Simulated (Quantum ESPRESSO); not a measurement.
## Core-hole calculation of the Cu K edge in Cu2S (Fm-3m)

What does one-electron theory with a core hole give for the Cu K edge of Cu2S (Fm-3m)?

Program: Quantum ESPRESSO 7.5. Level of theory: X-ray absorption near-edge structure, plane-wave PAW LDA, one-electron final states by a Lanczos continued fraction. Results are calculated unless marked as measured.

### Step 1. The structure

Symmetry: Fm-3m, No. 225, cubic system. The conventional cell has a = 5.553 Å, b = 5.553 Å, c = 5.553 Å, α = 90.00°, β = 90.00°, γ = 90.00°. Nearest to Cu lie 4 S at 2.40 Å. Nearest to S lie 8 Cu at 2.40 Å. Farther neighbours and most contacts between anions are not listed.

### Step 2. The field without a hole

The ground state comes first: it tells whether the system has a gap, which decides how the excited electron is treated.

File scf.in:

```
&control
   calculation='scf', prefix='x', pseudo_dir='../pp', outdir='tmp', tprnfor=.true.
/
&system
   ibrav=0, nat=3, ntyp=3, nbnd=18
   ecutwfc=61, ecutrho=340
   occupations='smearing', smearing='mv', degauss=0.015
/
&electrons
   conv_thr=3.0e-08, electron_maxstep=120
   mixing_beta=0.5
/
ATOMIC_SPECIES
Cu3 1.0 Cu.lda-dn-kjpaw.UPF
Cu 1.0 Cu.lda-dn-kjpaw.UPF
S 1.0 S.lda-nl-kjpaw.UPF
CELL_PARAMETERS angstrom
  0.00000000 2.77647800 2.77647800
  2.77647800 0.00000000 2.77647800
  2.77647800 2.77647800 0.00000000
ATOMIC_POSITIONS crystal
Cu3  0.25000000 0.25000000 0.25000000
Cu   0.75000000 0.75000000 0.75000000
S    0.00000000 0.00000000 0.00000000
K_POINTS automatic
8 8 8 0 0 0
```

File Cu.lda-dn-kjpaw.ld1.in:

```
&input
   title='Cu', zed=29., rel=1, iswitch=3, dft='PZ',
   config='[Ar] 4s1.5 4p0 3d9.5'
/
&inputp
   file_pseudopw='Cu.lda-dn-kjpaw.UPF', author='',
   lpaw=.true.,
   pseudotype=3,
   lloc=-1,
   rcloc=1.9,
   which_augfun='PSQ',
   rmatch_augfun_nc=.true.,
   nlcc=.true.,
   new_core_ps=.true.,
   rcore=1.0,
   tm=.true.,
   lgipaw_reconstruction=.true., use_paw_as_gipaw=.true.
/
6
4S  1  0  1.50  0.00  1.30  2.10  0.0
4S  1  0  0.00  6.10  1.30  2.10  0.0
4P  2  1  0.00  0.00  1.30  2.10  0.0
4P  2  1  0.00  6.30  1.30  2.10  0.0
3D  3  2  9.50  0.00  1.30  1.80  0.0
3D  3  2  0.00 -0.20  1.30  1.80  0.0
```

File S.lda-nl-kjpaw.ld1.in:

```
&input
   title='S', zed=16., rel=1, iswitch=3, dft='PZ',
   config='[Ne] 3s2 3p4 3d-1'
/
&inputp
   file_pseudopw='S.lda-nl-kjpaw.UPF', author='',
   lpaw=.true.,
   pseudotype=3,
   lloc=2,
   which_augfun='PSQ',
   rmatch_augfun_nc=.true.,
   nlcc=.true.,
   new_core_ps=.true.,
   rcore=1.5,
   tm=.true.,
   lgipaw_reconstruction=.true., use_paw_as_gipaw=.true.
/
5
3S  1  0  2.00  0.00  1.50  1.70  0.0
3S  1  0  0.00  6.00  1.50  1.70  0.0
3P  2  1  4.00  0.00  1.50  1.70  0.0
3P  2  1  0.00  3.00  1.50  1.70  0.0
3D  3  2  0.00  1.50  1.60  1.60  0.0
```

The run is started by

```sh
OMP_NUM_THREADS=1 mpirun --oversubscribe --bind-to none -np 4 pw.x -nk 4 -in scf.in > scf.out
```

Log:

```text
     [... banner and references ...]
using ibrav=0 with symmetry is DISCOURAGED, use correct ibrav instead

     G-vector sticks info
     --------------------

     Using Slab Decomposition

     bravais-lattice index     =            0
     lattice parameter (alat)  =       7.4201  a.u.
     unit-cell volume          =     288.8746 (a.u.)^3
     number of atoms/cell      =            3
     number of atomic types    =            3
     number of electrons       =        28.00
     number of Kohn-Sham states=           18
     kinetic-energy cutoff     =      61.0000  Ry
     charge density cutoff     =     340.0000  Ry
     scf convergence threshold =      3.0E-08
     mixing beta               =       0.5000
     number of iterations used =            8  plain     mixing
     Exchange-correlation= SLA  PZ   NOGX NOGC
                           (   1   1   0   0   0   0   0)

     celldm(1)=   7.420072  celldm(2)=   0.000000  celldm(3)=   0.000000
     celldm(4)=   0.000000  celldm(5)=   0.000000  celldm(6)=   0.000000

     crystal axes: (cart. coord. in units of alat)
               a(1) = (   0.000000   0.707107   0.707107 )
               a(2) = (   0.707107   0.000000   0.707107 )
               a(3) = (   0.707107   0.707107   0.000000 )

     reciprocal axes: (cart. coord. in units 2 pi/alat)
               b(1) = ( -0.707107  0.707107  0.707107 )
               b(2) = (  0.707107 -0.707107  0.707107 )
               b(3) = (  0.707107  0.707107 -0.707107 )

     PseudoPot. #1 for Cu:     Pseudo is Projector augmented-wave + core cor, Zval = 11.0

     PseudoPot. #2 for Cu:     Pseudo is Projector augmented-wave + core cor, Zval = 11.0

     ../pp/S.lda-nl-kjpaw.UPF
     Pseudo is Projector augmented-wave + core cor, Zval =  6.0
     Shape of augmentation charge: PSQ
     Using radial grid of 1151 points,  4 beta functions with:
                l(1) =   0
                l(2) =   0
                l(3) =   1
                l(4) =   1
     Q(r) pseudized with 0 coefficients

     atomic species   valence    mass     pseudopotential
     Cu3              11.00     1.00000     Cu( 1.00)
     Cu               11.00     1.00000     Cu( 1.00)
     S                 6.00     1.00000     S ( 1.00)

     24 Sym. Ops. (no inversion) found

   Cartesian axes

     site n.     atom                  positions (alat units)
         1        Cu3    tau(   1) = (   0.3535534   0.3535534   0.3535534  )
         2        Cu     tau(   2) = (   1.0606602   1.0606602   1.0606602  )
         3        S      tau(   3) = (   0.0000000   0.0000000   0.0000000  )

     number of k points=    29  Marzari-Vanderbilt smearing, width (Ry)=  0.0150
                       cart. coord. in units 2pi/alat
        k(    1) = (   0.0000000   0.0000000   0.0000000), wk =   0.0039062
        k(    2) = (   0.0883883   0.0883883  -0.0883883), wk =   0.0312500
        k(    3) = (   0.1767767   0.1767767  -0.1767767), wk =   0.0312500
        k(    4) = (   0.2651650   0.2651650  -0.2651650), wk =   0.0312500
        k(    5) = (  -0.3535534  -0.3535534   0.3535534), wk =   0.0156250
[...]
k(   27) = (   0.0000000  -0.3535534   0.5303301), wk =   0.0937500
        k(   28) = (  -0.7071068   0.1767767  -0.0000000), wk =   0.0468750
        k(   29) = (  -0.7071068   0.3535534   0.0000000), wk =   0.0234375

     Dense  grid:    30731 G-vectors     FFT dimensions: (  45,  45,  45)

     Smooth grid:    18643 G-vectors     FFT dimensions: (  40,  40,  40)

     Initial potential from superposition of free atoms

     starting charge      27.9996, renormalised to      28.0000
     Starting wfcs are   22 randomized atomic wfcs
     Checking if some PAW data can be deallocated...

     per-process dynamical memory:    53.7 Mb

     Self-consistent Calculation

     iteration #  1     ecut=    61.00 Ry     beta= 0.50
     Davidson diagonalization with overlap
[...]
iteration #  7     ecut=    61.00 Ry     beta= 0.50
     Davidson diagonalization with overlap
     ethr =  3.59E-09,  avg # of iterations =  2.3

     total energy              =    -479.79275990 Ry
     estimated scf accuracy    <       0.00000095 Ry

     iteration #  8     ecut=    61.00 Ry     beta= 0.50
     Davidson diagonalization with overlap
     ethr =  3.38E-09,  avg # of iterations =  2.0

     End of self-consistent calculation

          k = 0.0000 0.0000 0.0000 (  2277 PWs)   bands (ev):

    -4.9599   4.6500   4.6500   4.6500   6.5555   6.5555   8.0306   8.0306
     8.0306   8.5004   8.5004   9.3993  10.4190  10.4190  10.4190  13.6546
    13.6546  13.6546

          k = 0.0884 0.0884-0.0884 (  2319 PWs)   bands (ev):

    -4.8466   4.3392   4.6830   4.6830   6.6095   6.6095   7.9421   7.9756
     7.9756   8.3881   8.3881   9.2094  10.2707  10.2707  10.5655  13.5806
    14.0457  14.0457

          k = 0.1768 0.1768-0.1768 (  2316 PWs)   bands (ev):

    -4.5498   3.6428   4.7650   4.7650   6.7716   6.7716   7.7258   7.8113
[...]
14.7109  14.7109

          k = 0.2652 0.2652-0.2652 (  2337 PWs)   bands (ev):

[...]
14.9272  15.5456

          k =-0.3536-0.3536 0.3536 (  2332 PWs)   bands (ev):

[...]
14.9039  16.3400

          k = 0.1768 0.0000 0.0000 (  2321 PWs)   bands (ev):

[...]
k = 0.2652 0.0884-0.0884 (  2319 PWs)   bands (ev):

[...]
k = 0.3536 0.1768-0.1768 (  2317 PWs)   bands (ev):

[...]
k =-0.2652-0.4419 0.4419 (  2332 PWs)   bands (ev):

[...]
k =-0.1768-0.3536 0.3536 (  2333 PWs)   bands (ev):

[...]
k =-0.0884-0.2652 0.2652 (  2327 PWs)   bands (ev):

[...]
k = 0.0000-0.1768 0.1768 (  2311 PWs)   bands (ev):

[...]
k = 0.3536 0.0000 0.0000 (  2293 PWs)   bands (ev):

[...]
k = 0.4419 0.0884-0.0884 (  2329 PWs)   bands (ev):

[...]
k =-0.1768-0.5303 0.5303 (  2319 PWs)   bands (ev):

[...]
k = 0.0000-0.3536 0.3536 (  2325 PWs)   bands (ev):

[...]
k = 0.5303-0.0000 0.0000 (  2337 PWs)   bands (ev):

[...]
k = 0.0000-0.5303 0.5303 (  2329 PWs)   bands (ev):

[...]
k =-0.7071 0.0000 0.0000 (  2346 PWs)   bands (ev):

[...]
k = 0.3536 0.1768 0.0000 (  2325 PWs)   bands (ev):

[...]
k =-0.1768-0.3536 0.5303 (  2328 PWs)   bands (ev):

[...]
k =-0.1768-0.5303 0.7071 (  2337 PWs)   bands (ev):

[...]
k =-0.0884-0.4419 0.6187 (  2315 PWs)   bands (ev):

[...]
k = 0.0000-0.3536 0.5303 (  2314 PWs)   bands (ev):

[...]
14.7917  16.8505

          k =-0.7071 0.1768-0.0000 (  2324 PWs)   bands (ev):

[...]
7.6609   7.8450   7.9746   8.0521   8.6224   8.6879  12.8190  12.9891
    16.6682  17.4013

          k =-0.7071 0.3536 0.0000 (  2328 PWs)   bands (ev):

    -3.7463   3.5155   3.5155   4.8817   6.7501   6.9914   6.9914   7.5914
     7.5914   7.7688   7.8595   7.9349   8.6937   8.6937  14.4451  14.7772
    14.7772  15.1259

     the Fermi energy is    10.4040 ev

!    total energy              =    -479.79276004 Ry
     total all-electron energy =     -7405.751454 Ry
     estimated scf accuracy    <       0.00000001 Ry
     smearing contrib. (-TS)   =       0.00030858 Ry
     internal energy E=F+TS    =    -479.79306861 Ry

     The total energy is F=E-TS. E is the sum of the following terms:
     one-electron contribution =     -82.31729149 Ry
     hartree contribution      =      76.59936353 Ry
     xc contribution           =     -92.95035317 Ry
     ewald contribution        =    -166.77058182 Ry
     one-center paw contrib.   =    -214.35420566 Ry

     convergence has been achieved in   8 iterations

     Forces acting on atoms (cartesian axes, Ry/au):

     atom    1 type  1   force =     0.00000000    0.00000000   -0.00000000
     atom    2 type  2   force =    -0.00000000   -0.00000000    0.00000000
     atom    3 type  3   force =     0.00000000    0.00000000    0.00000000

     Total force =     0.000000     Total SCF correction =     0.000000

     XML data file, charge density, pseudopotentials, collected wavefunctions

=------------------------------------------------------------------------------=
   JOB DONE.
=------------------------------------------------------------------------------=
```

It took 8.9 s on 4 MPI ranks of Arm Neoverse V1, shared host; peak memory 0.09 GiB; 35 s of CPU time.

Absorbing atoms carry a label of their own (element plus a letter or digit), as the spectrum program needs them as separate species.

The mesh shows no gap, so the system is treated as a metal and the core electron is put at the Fermi level (neutral cell).

### Step 3. Spectrum without a core hole, Cu atom 1

This cheap baseline ignores the attraction of the hole: it shows the absorber's empty states as they are in the ground state.

The absorber has 4 S at 2.40 Å (tetrahedral, site symmetry -43m).

File xspectra.in:

```
&input_xspectra
   calculation='xanes_dipole', edge='K'
   prefix='x', outdir='tmp', xiabs=1, xe0=10.404
   xonly_plot=.false., x_save_file='xanes.sav'
   xniter=3000, xcheck_conv=20, xerror=0.005
   xcoordcrys=.false., xepsilon(1)=1, xepsilon(2)=0, xepsilon(3)=0
/
&plot
   xnepoint=413, xemin=-10, xemax=45, terminator=.true., cut_occ_states=.true.
   xgamma=0.4
/
&pseudos
   filecore='../Cu.wfc'
/
&cut_occ
   cut_desmooth=0.1, cut_stepl=0.05, cut_stepu=0.05, cut_ierror=1e-5
/
7 7 7 0 0 0
```

The run is started by

```sh
OMP_NUM_THREADS=1 mpirun --oversubscribe --bind-to none -np 4 xspectra.x -nk 4 -in xspectra.in > xspectra.out
```

Log:

```text
     [... banner and references ...]
Reading input_file

     calculation: xanes_dipole

     xepsilon  [cartesian coordinates]:   1.000000   0.000000   0.000000

     xonly_plot: FALSE
        => complete calculation: Lanczos + spectrum plot

     filecore (core-wavefunction file): ../Cu.wfc

     main plot parameters:
        cut_occ_states: TRUE
        gamma_mode:  constant
        -> using xgamma [eV]:  0.40
        xemin [eV]: -10.00
        xemax [eV]:  45.00
        xnepoint:  413
        xe0 [eV]:  10.404000 (energy zero read in input file)

[...]
Results of STEP 1 successfully written in x_save_file
     x_save_file name:
     ->  xanes.sav
     x_save_file version:  2

     ... End STEP 1 ...

     ... Begin STEP 2 ...

     The spectrum is calculated using the following parameters:
        xe0 [eV]:   10.4040
        the occupied states are elimintate from the spectrum
        xemin [eV]: -10.00
        xemax [eV]:  45.00
        xnepoint:  413
        constant broadening parameter [eV]:    0.400
        Core level energy [eV]:  -8979.
         (from electron binding energy of neutral atoms in X-ray data booklet)

     Cross-section successfully written in xanes.dat

     ... End STEP 2 ...

                                END JOB XSpectra
```

Run time: 46 s. Hardware: 4 MPI ranks; peak memory 0.08 GiB.

The core hole lives too briefly for so narrow a line (tabulated full width 1.6 eV). The run keeps xgamma small, and the tables are broadened afterwards: Lorentzian half width 0.78 eV up to 4 eV, rising linearly to 1.75 eV at 25 eV (not a setting of the program: the run's 0.4 eV curve was folded afterwards with a further Lorentzian).

The Cu K spectrum, Cu atom 1, no core hole (energy from the energy zero of the input (xe0, at the border of filled and empty states); intensity scaled to a mean of 1 over the first 20 eV; folded afterwards to Lorentzian half width 0.78 eV up to 4 eV, rising linearly to 1.75 eV at 25 eV; the points at xe0, where the cut of filled states can leave a spike, are interpolated):

| E (eV) | intensity |
| --- | --- |
| -2.0 | 0.08 |
| -1.4 | 0.09 |
| -0.8 | 0.11 |
| -0.2 | 0.14 |
| 0.4 | 0.19 |
| 1.0 | 0.26 |
| 1.6 | 0.37 |
| 2.2 | 0.46 |
| 2.8 | 0.57 |
| 3.4 | 0.68 |
| 4.0 | 0.87 |
| 4.6 | 0.94 |
| 5.2 | 0.89 |
| 5.8 | 0.81 |
| 6.4 | 0.81 |
| 7.0 | 0.83 |
| 7.6 | 0.88 |
| 8.2 | 0.95 |
| 8.8 | 1.00 |
| 9.4 | 1.05 |
| 10.0 | 1.07 |
| 10.6 | 1.07 |
| 11.2 | 1.15 |
| 11.8 | 1.31 |
| 12.4 | 1.41 |
| 13.0 | 1.41 |
| 13.6 | 1.37 |
| 14.2 | 1.35 |
| 14.8 | 1.43 |
| 15.4 | 1.52 |
| 16.0 | 1.49 |
| 16.6 | 1.36 |
| 17.2 | 1.23 |
| 17.8 | 1.14 |
| 18.4 | 1.10 |
| 19.0 | 1.10 |
| 19.6 | 1.14 |
| 20.2 | 1.20 |
| 20.8 | 1.22 |
| 21.4 | 1.20 |
| 22.0 | 1.18 |
| 22.6 | 1.19 |
| 23.2 | 1.22 |
| 23.8 | 1.25 |
| 24.4 | 1.28 |
| 25.0 | 1.30 |
| 25.6 | 1.32 |
| 26.2 | 1.32 |
| 26.8 | 1.32 |
| 27.4 | 1.31 |
| 28.0 | 1.29 |
| 28.6 | 1.26 |
| 29.2 | 1.23 |
| 29.8 | 1.19 |
| 30.4 | 1.16 |
| 31.0 | 1.14 |
| 31.6 | 1.15 |

Main maxima below 30 eV (height): 4.6 eV (0.94), 12.7 eV (1.42), 15.6 eV (1.53), 20.7 eV (1.22) and 25.8 eV (1.32). A K edge sees empty p states on the absorber.

### Step 4. Reference energy of the supercell

The photon energy needs a difference of total energies, so the cell and mesh of the coming hole run are first run without a hole.

File scf.in:

```
&control
   calculation='scf', prefix='x', pseudo_dir='../pp', outdir='tmp', tprnfor=.true.
/
&system
   ibrav=0, nat=12, ntyp=2, nbnd=69
   ecutwfc=61, ecutrho=340
   occupations='smearing', smearing='mv', degauss=0.015
/
&electrons
   conv_thr=1.2e-07, electron_maxstep=120
   mixing_beta=0.5
/
ATOMIC_SPECIES
Cu 1.0 Cu.lda-dn-kjpaw.UPF
S 1.0 S.lda-nl-kjpaw.UPF
CELL_PARAMETERS angstrom
  0.00000000 -5.55295600 0.00000000
  -5.55295600 0.00000000 0.00000000
  0.00000000 0.00000000 -5.55295600
ATOMIC_POSITIONS crystal
Cu   0.75000000 0.75000000 0.75000000
Cu   0.25000000 0.75000000 0.25000000
Cu   0.75000000 0.25000000 0.25000000
Cu   0.25000000 0.25000000 0.75000000
Cu   0.25000000 0.25000000 0.25000000
Cu   0.75000000 0.25000000 0.75000000
Cu   0.25000000 0.75000000 0.75000000
Cu   0.75000000 0.75000000 0.25000000
S    0.00000000 0.00000000 0.00000000
S    0.50000000 0.00000000 0.50000000
S    0.00000000 0.50000000 0.50000000
S    0.50000000 0.50000000 0.00000000
K_POINTS automatic
5 5 5 0 0 0
```

The run is started by

```sh
OMP_NUM_THREADS=1 mpirun --oversubscribe --bind-to none -np 4 pw.x -nk 4 -in scf.in > scf.out
```

Log:

```text
     [... banner and references ...]
[banner, memory and clock lines left out]
Found identity + (  0.5000  0.0000  0.5000) symmetry
     This is a supercell, fractional translations are disabled
     using ibrav=0 with symmetry is DISCOURAGED, use correct ibrav instead

     G-vector sticks info

     bravais-lattice index     =            0
     lattice parameter (alat)  =      10.4936  a.u.
     unit-cell volume          =    1155.4983 (a.u.)^3
[...]
atom    3 type  1   force =    -0.00000463    0.00000463   -0.00000463
[...]
atom   11 type  2   force =    -0.00000000   -0.00000000   -0.00000000
     atom   12 type  2   force =    -0.00000000   -0.00000000   -0.00000000

     Total force =     0.000023     Total SCF correction =     0.000085
     SCF correction compared to forces is large: reduce conv_thr to get better values

     XML data file, charge density, pseudopotentials, collected wavefunctions
[key lines of the parts left out:]
!    total energy              =   -1919.17209239 Ry
the Fermi energy is    10.3991 ev
convergence has been achieved in   8 iterations
```

It took 59 s on 4 MPI ranks; peak memory 0.27 GiB; 4 min of CPU time.

Reference energy: -403041.541 eV with the cores included.

(Part 1 of 3 ends here.)

[Banner, clock and machine lines of the logs are left out without a mark of their own.]

[Logs are printed without paths, hosts, clocks, repeated set-up lines and the standing remarks that a program may print on its own settings, such as how far it seeks lower states.]

[Hosts, paths, dates, database ids (printed as entryN), source tags and the programs' standing remarks are cut or masked in the printed files.]

[Lists of maxima count a maximum above −3 eV only where it reaches 4 % of the highest in the window and stands out from its surroundings by 2 % of it (1.5 % where it reaches 55 %); shoulders and weaker maxima are passed over, and of the rest the first, up to two pre-edge ones and the few strongest are named.]
